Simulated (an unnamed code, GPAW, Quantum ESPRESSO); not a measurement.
# Angle-resolved view of bilayer GaSe, part 7 of 7

Aim: the bands that angle-resolved photoemission would see on bilayer GaSe, and the vacuum level.

From the literature, measured:
- Band energy, valence band maximum against Fermi level, 2 tetralayers: -1.8 eV (ARPES, 60 eV photons; MBE grown on bilayer graphene; 300 K; relative to Fermi level, so depends on doping and band alignment with the graphene substrate). “Tunable Quasiparticle Band Gap in Few Layer GaSe/graphene Van der Waals Heterostructures”, 2017, arxiv:1707.01288.

unnamed code, Quantum ESPRESSO 7.5 and GPAW 26.7.0; DFT, PBE, plane-wave PAW, default files, scalar-relativistic (the session's first sound run).

So far. Step 4 (Layer-resolved bands, DOS and potential): The largest force component on a free atom is 0.083 eV/Å. The relaxation held a dispersion term that this run leaves out, so the two needn't agree; the term doesn't enter the levels. Step 6 (With spin–orbit coupling): The path shows an indirect gap of 1.67 eV (valence top between K and Γ, conduction bottom at Γ). The least direct gap is 1.70 eV.

## Step 11: The same cell in GPAW

This step: DFT, PBE, PAW datasets of GPAW, plane waves, scalar-relativistic (GPAW 26.7.0).

GPAW, with its own PAW datasets and plane waves, is a further check on the main run's cell.

Input file run.py:

```python
import json
import numpy as np
from ase import Atoms
from ase.parallel import paropen
from gpaw import GPAW, PW, FermiDirac, Mixer, MixerDif, setup_paths

atoms = Atoms(['Se', 'Ga', 'Ga', 'Se', 'Se', 'Ga', 'Ga', 'Se'],
              cell=[[3.742, 0.0, 0.0], [-1.871, 3.240667, 0.0], [0.0, 0.0, 27.7352]],
              scaled_positions=[[0.333333, 0.666667, 0.731312], [0.666667, 0.333333, 0.688227], [0.666667, 0.333333, 0.60016], [0.333333, 0.666667, 0.557195], [0.666667, 0.333333, 0.442805], [0.333333, 0.666667, 0.39984], [0.333333, 0.666667, 0.311773], [0.666667, 0.333333, 0.268688]],
              pbc=(True, True, True))
params = dict(mode=PW(420),
              xc='PBE',
              kpts={'size': (12, 12, 1), 'gamma': True},
              occupations=FermiDirac(0.02),
              nbands=-12,
              maxiter=200,
              txt='gs.txt',
              mixer=Mixer(0.05, 8, 80))
atoms.calc = calc = GPAW(**params)
atoms.get_potential_energy()
ef = calc.get_fermi_level()
nk, ns = len(calc.get_ibz_k_points()), calc.get_number_of_spins()
out = dict(free=atoms.get_potential_energy(force_consistent=True), ef=ef, nel=calc.get_number_of_electrons(), cell=atoms.cell[:], frac=atoms.get_scaled_positions(wrap=False),
           eig=[[calc.get_eigenvalues(k, s) for k in range(nk)] for s in range(ns)], forces=atoms.get_forces(apply_constraint=False))
out['v'] = calc.get_electrostatic_potential().mean(axis=(0, 1))
out['site_potential'] = calc.get_atomic_electrostatic_potentials()
dos = calc.dos(shift_fermi_level=False)
e = ef + np.arange(-30, 12, 0.05)
out['e'], out['dos'] = e - ef, dos.raw_dos(e, width=0.12)
kpts = [[0.333333, 0.333333, 0.0], [0.316667, 0.316667, 0.0], [0.3, 0.3, 0.0], [0.283333, 0.283333, 0.0], ..., [0.35, 0.3, 0.0]]  # list cut here
bands = calc.fixed_density(kpts=kpts, symmetry='off', txt='bands.txt', convergence={'bands': -3})
out['band_e'] = [[bands.get_eigenvalues(k, s) for k in range(len(kpts))] for s in range(ns)]
bands.write('bands.gpw', mode='all')
with paropen('out.json', 'w') as f:
    json.dump(out, f, default=lambda a: a.tolist())
```

On the command line:

```bash
$ OMP_NUM_THREADS=1 mpirun -n 8 gpaw python run.py > run.log
```

Numbers of over 12 decimals in the logs are rounded to 6 here.

Log:

```text
__  _  _
 | _ |_)|_||  |
 |__||  | ||/\| - 26.7.0

units:  Angstrom and eV
cores:  8
OpenMP: True

Versions:

Paths:

Git-hashes:

OMP_NUM_THREADS: 1

Environment variables:
  GPAW_CPUPY:          False
  GPAW_DEBUG:          False
  GPAW_MPI_BACKEND:    cgpaw
  GPAW_MPI_OPTIONS:    None
  GPAW_NO_C_EXTENSION: False
  GPAW_NO_GPU_MPI:     False
  GPAW_TRACE:          False
  GPAW_USE_GPUS:       False

Input parameters:
  mode=PW(ecut=420.0),
  kpts=MonkhorstPack(size=(12, 12, 1), gamma=True),
  maxiter=200,
  mixer=Pulay(name='pulay', nmaxold=8, beta=0.05, weight=80, sigma=0.015, g_ss=None),
  nbands=-12,
  occupations=Occupations(name='fermi-dirac', width=0.02, fixmagmom=False),
  xc=XC(name='PBE')

Diagonalizing LCAO Hamiltonian
Converting LCAO to pw mode

        Se

           Ga

           Ga
        Se

           Se
        Ga

        Ga

           Se

Atoms  # Å, Bohr magnetons
|   | symbol |         x |        y |         z |    initial magnetic moments |
|---|--------|-----------|----------|-----------|-----------------------------|
| 0 |     Se | -0.000002 | 2.160446 | 20.283085 | ( 0.0000,  0.0000,  0.0000) |
| 1 |     Ga |  1.871002 | 1.080221 | 19.088113 | ( 0.0000,  0.0000,  0.0000) |
| 2 |     Ga |  1.871002 | 1.080221 | 16.645558 | ( 0.0000,  0.0000,  0.0000) |
| 3 |     Se | -0.000002 | 2.160446 | 15.453915 | ( 0.0000,  0.0000,  0.0000) |
| 4 |     Se |  1.871002 | 1.080221 | 12.281285 | ( 0.0000,  0.0000,  0.0000) |
| 5 |     Ga | -0.000002 | 2.160446 | 11.089642 | ( 0.0000,  0.0000,  0.0000) |
| 6 |     Ga | -0.000002 | 2.160446 |  8.647087 | ( 0.0000,  0.0000,  0.0000) |
| 7 |     Se |  1.871002 | 1.080221 |  7.452115 | ( 0.0000,  0.0000,  0.0000) |

Unit cell  # Å
| periodic |         x |        y |         z |   lengths |     angles |
|----------|-----------|----------|-----------|-----------|------------|
|      yes |  3.742000 | 0.000000 |  0.000000 |  3.742000 |  90.000000 |
|      yes | -1.871000 | 3.240667 |  0.000000 |  3.742000 |  90.000000 |
|      yes |  0.000000 | 0.000000 | 27.735200 | 27.735200 | 120.000000 |

Number of symmetries: 2
Symmetry operations  # r_c * U_cc + t_c -> r_c
|   | kind |            matrix            |
|---|------|------------------------------|
| 0 |  E   |  1, 0, 0,  0, 1, 0,  0, 0, 1 |
| 1 |  i   | -1, 0, 0,  0,-1, 0,  0, 0,-1 |

BZ-sampling:
  Number of BZ points: 144
  Number of IBZ points: 74

  Monkhorst-Pack size: [12, 12, 1]
  Monkhorst-Pack shift: [0.041667, 0.041667, 0.0]

K-points  # in reciprocal-cell coordinates
|     |                                coordinates |     weight |
|-----|--------------------------------------------|------------|
|   0 | ( -0.00000000,  -0.00000000,   0.00000000) | 0.00694444 |
|   1 | ( -0.00000000,   0.08333333,   0.00000000) | 0.01388889 |
|   2 | ( -0.00000000,   0.16666667,   0.00000000) | 0.01388889 |
|   3 | ( -0.00000000,   0.25000000,   0.00000000) | 0.01388889 |
|   4 | ( -0.00000000,   0.33333333,   0.00000000) | 0.01388889 |
|   5 | ( -0.00000000,   0.41666667,   0.00000000) | 0.01388889 |
|   6 | ( -0.00000000,   0.50000000,   0.00000000) | 0.00694444 |
|   7 | (  0.08333333,  -0.41666667,   0.00000000) | 0.01388889 |
|   8 | (  0.08333333,  -0.33333333,   0.00000000) | 0.01388889 |
|   9 | (  0.08333333,  -0.25000000,   0.00000000) | 0.01388889 |
| ... |                                            |            |
|  73 | (  0.50000000,   0.50000000,   0.00000000) | 0.00694444 |

Plane wave coefficients: 6597
Cutoff: 420.0 eV

Spin-components: 1 (collinear spins)
Bands:           30
Projectors:      40
Spin-degeneracy: 2
Datatype:        complex128

  Storage: CPU
  Wave functions: 234_325_440 bytes (29_290_680 per core)
  Projectors: 210_892_896 bytes (26_361_612 per core)

Parallelization:
  kpt:    8
  domain: 1
  band:   1

Density:
  Valence electrons: 36.0
  Components: 1
  Grid points: [ 18  18 135]
  Charge: 0.0  # |e|

Potential:
  Grid points: [ 18  18 135]

species:
  Se:
    name:    Selenium
    Z:       34.0
    valence: 6
    core:    28
    charge:  0.0  # [|e|]
    file:    Se.PBE.gz
    compensation charges:
      type: gauss
      rc: 0.27  # [Å]
      lmax: 2
    cutoffs:
      filter: 1.77  # [Å]
      core: 2.67  # [Å]
    projectors
    | kind |    occ | energy [eV] | rcut [Å] |
    |------|--------|-------------|----------|
    |   4s |  2.000 |     -17.277 |    0.847 |
    |   4p |  4.000 |      -6.512 |    1.005 |
    |    s |        |       9.935 |    0.847 |
    |    p |        |      20.699 |    1.005 |
    |    d |        |       0.000 |    0.847 |

    Using partial waves for Se as LCAO basis

  Ga:
    name:    Gallium
    Z:       31.0
    valence: 3
    core:    28
    charge:  0.0  # [|e|]
    file:    Ga.PBE.gz
    compensation charges:
      type: gauss
      rc: 0.37  # [Å]
      lmax: 2
    cutoffs:
      filter: 2.06  # [Å]
      core: 4.17  # [Å]
    projectors
    | kind |    occ | energy [eV] | rcut [Å] |
    |------|--------|-------------|----------|
    |   4s |  2.000 |      -8.945 |    1.164 |
    |   4p |  1.000 |      -2.580 |    1.164 |
    |    s |        |      18.266 |    1.164 |
    |    p |        |      24.631 |    1.164 |
    |    d |        |       0.000 |    1.164 |

    Using partial waves for Ga as LCAO basis

Reference energy: -475952.814638  # eV

eigensolver:
  PPCG
  Converge bands: occupied
  niter=2

density mixing:
  Pulay-Mixer
  Linear mixing parameters: 0.05
  Old densities: 8
  Fourier metric: weight=80, sigma=0.015

occupation numbers:
  Fermi-Dirac:
    width: 0.0200  # eV

poisson solver:
  ecut: 3360.0  # eV

xc functional:
  name: PBE with 2 nearest neighbor stencil

convergence criteria:
- Maximum [total energy] change in last 3 cyles: 0.0005 eV / valence electron
- Maximum integral of absolute [dens]ity change: 0.0001 electrons / valence electron
- Maximum integral of absolute [eigenst]ate change: 4e-08 eV^2 / valence electron
maximum number of iterations: 200

SCF iterations
|iter     |      energy | eigst |  dens |
|---------|-------------|-------|-------|
|iter:   1|  -30.499342 | -0.50 |       |
|iter:   2|  -30.455401 | -2.21 | -0.98 |
|iter:   3|  -30.244040 | -2.27 | -1.01 |
|iter:   4|  -30.227269 | -2.82 | -1.28 |
|iter:   5|  -30.219926 | -2.98 | -1.50 |
|iter:   6|  -30.215493c| -3.88 | -1.76 |
|iter:   7|  -30.213857c| -3.87 | -2.03 |
|iter:   8|  -30.213743c| -4.76 | -2.53 |
|iter:   9|  -30.213653c| -5.12 | -2.78 |
|iter:  10|  -30.213641c| -5.66 | -3.14 |
|iter:  11|  -30.213640c| -6.60 | -3.44 |
|iter:  12|  -30.213639c| -7.39 | -3.80 |
|iter:  13|  -30.213641c| -7.52c| -3.88 |
|iter:  14|  -30.213641c| -8.10c| -4.55c|

Converged in 14 steps
Energy contributions relative to reference atoms: (reference = -475952.814638)

Energy contributions:
  Kinetic:          84.969691
  Coulomb:         -76.337033
  Zero:             -0.164958
  External:          0.000000
  Xc:              -38.681341
  Entropy:          -0.000000
  Spinorbit:         0.000000
  ----------------------------
  Free energy:     -30.213641
  Extrapolated:    -30.213641

dipole moment: (-0.000027, -0.000047, -0.000404)  # |e|*Ang

Fermi level: 0.836
Eigenvalues  # (at kpt = [-0.000, -0.000, 0.000])
| band index |      eig [eV] | occ [0-2] |
|------------|---------------|-----------|
|          0 |       -13.635 |     2.000 |
|        ... |               |           |
|         10 |        -0.711 |     2.000 |
|         11 |        -0.652 |     2.000 |
|         12 |        -0.652 |     2.000 |
|         13 |        -0.576 |     2.000 |
|         14 |        -0.576 |     2.000 |
|         15 |        -0.530 |     2.000 |
|         16 |        -0.530 |     2.000 |
|         17 |         0.088 |     2.000 |
|         18 |         1.841 |     0.000 |
|         19 |         2.387 |     0.000 |
|         20 |         2.938 |     0.000 |
|         21 |         2.991 |     0.000 |
|         22 |         4.687 |     0.000 |
|         23 |         4.687 |     0.000 |
|         24 |         4.735 |     0.000 |
|         25 |         4.735 |     0.000 |
|        ... |               |           |
|         29 |         6.070 |     0.000 |

Gap: 1.703 eV
Transition (v -> c):
  (s=0, k=11, n=17, [0.08, -0.08, 0.00]) -> (s=0, k=0, n=18, [-0.00, -0.00, 0.00])
Direct/indirect transitions are different
Direct gap: 1.753 eV
Transition at: (s=0, k=0, n=17, [-0.00, -0.00, 0.00])

Forces  # eV/Ang
|        x |        y |        z |
|----------|----------|----------|
|  0.00002 | -0.00001 |  0.19170 |  # Se   0
| -0.00002 |  0.00001 |  0.03086 |  # Ga   1
| -0.00002 |  0.00001 |  0.03851 |  # Ga   2
|  0.00002 | -0.00001 | -0.09171 |  # Se   3
| -0.00002 |  0.00001 |  0.09171 |  # Se   4
|  0.00002 | -0.00001 | -0.03851 |  # Ga   5
|  0.00002 | -0.00001 | -0.03086 |  # Ga   6
| -0.00002 |  0.00001 | -0.19170 |  # Se   7

```

This step gave:

```yaml
free_energy: -30.21 eV
fermi_energy: 0.8361 eV
gap_on_the_k_mesh: 1.703 eV
ionisation_potential_upper_face: 5.502 eV
upper_vacuum_level_less_the_lowest_empty_level_kohn_sham_affinity: 3.799 eV
ionisation_potential_lower_face: 5.502 eV
```

A(k,E), total over k along the path and E. Zero: valence-band maximum.

Ten even steps from '_' (0.1 eV⁻¹) to '@' (10.9 eV⁻¹), each cell a mean:
```
::....________......::======----------==--::......--::....::
............::::::::::::....::::______..::--======--::::....
______..::::::::::--::______....____________________________
::::::----------::::..::..::::::==--..______________....::::
....::::..________................::----::::....::------....
....__________________......__________..::--------..____....
____________________________________________________________
____________________________________________________________
____________________________________________________________
____________..........::::::..........______________________
________..::......--++%%@@%%++--::..::::..__________________
....::::..____..====++--..--++--====--::::::::..............
==----::....--==::--::______..--::::--==++++****++==------==
::::....::==--::::..__________..--......::------====::::::::
__..::--==--::::..______________..::....______....::--::..__
..::--==--::....__..............__..::......::::::::::--::..
----::________..::..............::..__....____________::----
____________::..__________________..::______________________
________..::__________________________::..__________________
::::::::..______________________________..::..______......::
..______....::::::..............::::::..____..::::..........
::::::::..______________....____________..::::......::::::::
```
Columns: k along the path (Å⁻¹) from 0 to 2.65; rows upwards: E (eV) from -7.00 to 4.92.

Peaks of A(k,E) at the labelled points: for each region the eleven nearest the zero at most, each over 6 % of that point's highest, and the highest may be left out; weight and spread sum the levels within three half widths or 0.3 eV, so near peaks share levels. Peaks of the spectral function, the first 40 of 86 rows:

```csv
point,weight on,E (eV),A (1/eV),weight near the peak,rms spread of levels (eV)
K,total,-4.18,4.278,4,0.209
K,total,-3.84,4.358,4,0.209
K,total,-2.52,4.78,2,0
K,total,-1.98,5.308,4,0.17
K,total,-1.66,5.122,4,0.17
K,total,2.04,2.669,2,0.158
K,total,2.34,2.757,2,0.158
K,total,3.06,4.473,2,0
K,total,4.38,4.6,3,0.202
K,total,4.78,2.749,3,0.202
K,top,-4.14,1.062,1.002,0.187
K,top,-3.86,1.25,1.002,0.187
K,top,-2.52,0.984,0.389,0
K,top,-1.98,1.667,1.14,0.167
K,top,-1.66,1.269,1.14,0.167
K,top,2.04,0.63,0.51,0.157
K,top,2.34,0.754,0.51,0.157
K,top,3.06,1.11,0.495,0
K,top,4.38,1.22,0.798,0.202
K,top,4.78,0.729,0.798,0.202
K,middle,-4.24,1.666,1.034,0.158
K,middle,-3.78,1.494,0.956,0.167
K,middle,-2.52,1.65,0.717,0
K,middle,-1.96,1.077,0.993,0.161
K,middle,-1.64,1.571,0.993,0.161
K,middle,2.04,0.556,0.37,0.156
K,middle,2.34,0.472,0.37,0.156
K,middle,3.06,1.111,0.502,0
K,middle,4.38,0.895,0.651,0.211
K,middle,4.8,0.707,0.651,0.211
Γ,total,-6.52,2.912,2,0.107
Γ,total,-6.38,2.919,2,0.107
Γ,total,-4.06,2.32,1,0
Γ,total,-3.5,2.34,1,0
Γ,total,-0.76,15.26,9,0.082
Γ,total,-0.06,3.006,1,0
Γ,total,1.7,2.457,1,0
Γ,total,2.26,2.635,1,0
Γ,total,2.82,4.391,2,0.026
Γ,total,4.58,8.358,4,0.024
```

The planar mean, electrostatic potential oscillates, so the rows of the table below give means over windows of 1.75 Å about each position, cut where the curve ends. Its maxima inside the range that stand out by 2 % of the span (Å: eV): 8.1: -7.07, 9.9: 2.46, 11.6: -7.15, 13.9: 4.70, 16.1: -7.15, 17.9: 2.46, 19.6: -7.07. Its minima: 7.5: -15.6, 8.6: -9.27, 11.1: -9.28, 12.2: -15.6, 15.5: -15.6, 16.6: -9.28, 19.1: -9.27, 20.2: -15.6.

From the valence-band maximum. Planar mean, electrostatic potential against z; means over each step:

```csv
z (Å),"planar mean, electrostatic potential (eV)"
0.88,5.50
2.62,5.50
4.38,5.49
6.12,3.36
7.88,-10.1
9.62,-0.642
11.38,-8.46
13.12,-1.39
14.88,-4.21
16.62,-6.36
18.38,-1.99
20.12,-9.04
21.88,4.49
23.62,5.50
25.38,5.50
27.12,5.50
```

The DOS has structure finer than the step of the table below, so its rows give means over 0.5 eV, whole bins alone (the curve runs from -15 to 4.6 eV). Peaks (eV: height): -12.40: 10.6, -6.30: 5.54, -3.60: 7.42, -2.00: 10.5, 2.50: 7.24, 3.00: 7.71, 4.40: 9.10.

The DOS by E, zero at the valence-band maximum; means over each step:

E (eV), DOS (states/eV/cell) and a bar:
```
    -14.5        0.0 
    -14.0        0.1 
    -13.5        2.3 ########
    -13.0        4.4 ###############
    -12.5        8.0 ###########################
    -12.0        1.1 ####
    -11.5        0.0 
    -11.0        0.0 
    -10.5        0.0 
    -10.0        0.0 
     -9.5        0.0 
     -9.0        0.0 
     -8.5        0.0 
     -8.0        0.0 
     -7.5        0.0 
     -7.0        2.8 #########
     -6.5        4.4 ###############
     -6.0        3.4 ###########
     -5.5        1.9 ######
     -5.0        1.1 ###
     -4.5        0.9 ###
     -4.0        2.8 #########
     -3.5        5.6 ###################
     -3.0        4.3 ##############
     -2.5        6.2 #####################
     -2.0        9.0 ##############################
     -1.5        6.5 ######################
     -1.0        3.9 #############
     -0.5        2.4 ########
      0.0        0.7 ##
      0.5        0.0 
      1.0        0.0 
      1.5        0.1 
      2.0        2.1 #######
      2.5        5.8 ###################
      3.0        6.4 #####################
      3.5        1.7 ######
      4.0        3.1 ##########
```

Levels are drawn here with a half width of 0.15 eV, so heights of A(k,E) don't compare between steps with other widths.

## Step 12: Cross-check between programs

Same cell, functional and SCF mesh; potentials, basis and cutoffs are each program's own. Levels count from each run's own zero.

```csv
quantity,unnamed code,QE,GPAW
"ionisation potential, upper face (eV)",5.49,5.49,5.50
level at K (eV),-1.98,-1.98,-1.98
level at K (eV),-1.64,-1.64,-1.64
level at K (eV),2.03,2.03,2.02
level at K (eV),2.35,2.35,2.34
level at Γ (eV),-0.77,-0.77,-0.79
level at Γ (eV),-0.69,-0.69,-0.67
level at Γ (eV),-0.64,-0.65,-0.67
level at Γ (eV),-0.05,-0.05,-0.05
level at M (eV),-1.85,-1.86,-1.88
level at M (eV),-1.80,-1.80,-1.80
level at M (eV),-1.53,-1.53,-1.53
level at M (eV),1.74,1.73,1.76
```

## Step 13: What came out

```json
{
 "ionisation potential": "5.49 eV",
 "electron affinity (Kohn–Sham)": "3.81 eV"
}
```

The valence top of bilayer GaSe lies 5.49 eV below the vacuum and the lowest empty level 3.81 eV without spin–orbit coupling (5.47 and 3.80 eV with it). The gap on the path is indirect, from a point between K and Γ to Γ; with spin–orbit coupling it is indirect, from a point between K and Γ to Γ, 1.67 eV. The scalar-relativistic gap is 0.47 eV wider than in the crystal as given, the usual direction, since the bands that disperse along the stacking narrow in few sheets; relaxation of the sheet may add to it. At 21.2 eV the valence spectrum has its highest listed peaks within 10.7 eV at 1.9 eV (Se 4p) and 3.5 eV (Se 4p). At 1486.7 eV the valence spectrum has its highest listed peaks within 13 eV at 1.9 eV (Se 4p), 3.5 eV (Se 4p) and 6.4 eV (mixed, Ga 4s leading), and the deeper Ga 3d line at 14.5 eV is higher still (without the spin–orbit splitting that a measurement shows). The shell named is the one with most of the intensity, cross sections included, not always the one with most states there. In the main run, from 1486.7 eV towards hard X-rays the Se 4s share grows by 39 points, as its cross section falls more slowly with photon energy than those of the shells it gains on. With PBEsol, the ionisation potential moves from 5.49 to 5.52 eV. With spin-orbit coupling on, the ionisation potential moves from 5.49 to 5.47 eV. The plane-wave programs agree on the ionisation potential, upper face to 0.01 eV. Over the 12 levels in this table, those of QE differ from the unnamed code's by 0.002 eV on average and 0.008 eV at most, matching each to the nearest level within 0.3 eV. Over the 12 levels in this table, those of GPAW differ from the unnamed code's by 0.011 eV on average and 0.028 eV at most, matching each to the nearest level within 0.3 eV. No difference from the measured values is worked out, since they weren't matched one to one with these outputs. The in-plane lattice is the parent's, not this functional's own, and band edges are sensitive to such strain. Semilocal functionals put filled localised shells such as Ga 3d too near the top of the filled states. The affinity uses the Kohn–Sham gap, which is too small, so the true affinity is lower and the true ionisation potential usually higher.

[Logs are printed without paths, hosts, clocks, repeated set-up lines and the standing remarks that a program may print on its own settings, such as how far it seeks lower states.]

[Hosts, paths, dates, database ids (printed as entryN), source tags and the programs' standing remarks are cut or masked in the printed files.]

[Maps of the electrostatic potential energy from the unnamed code leave out the sawtooth potential of an applied field or a dipole correction, so their vacuum need not be flat; work functions include it.]
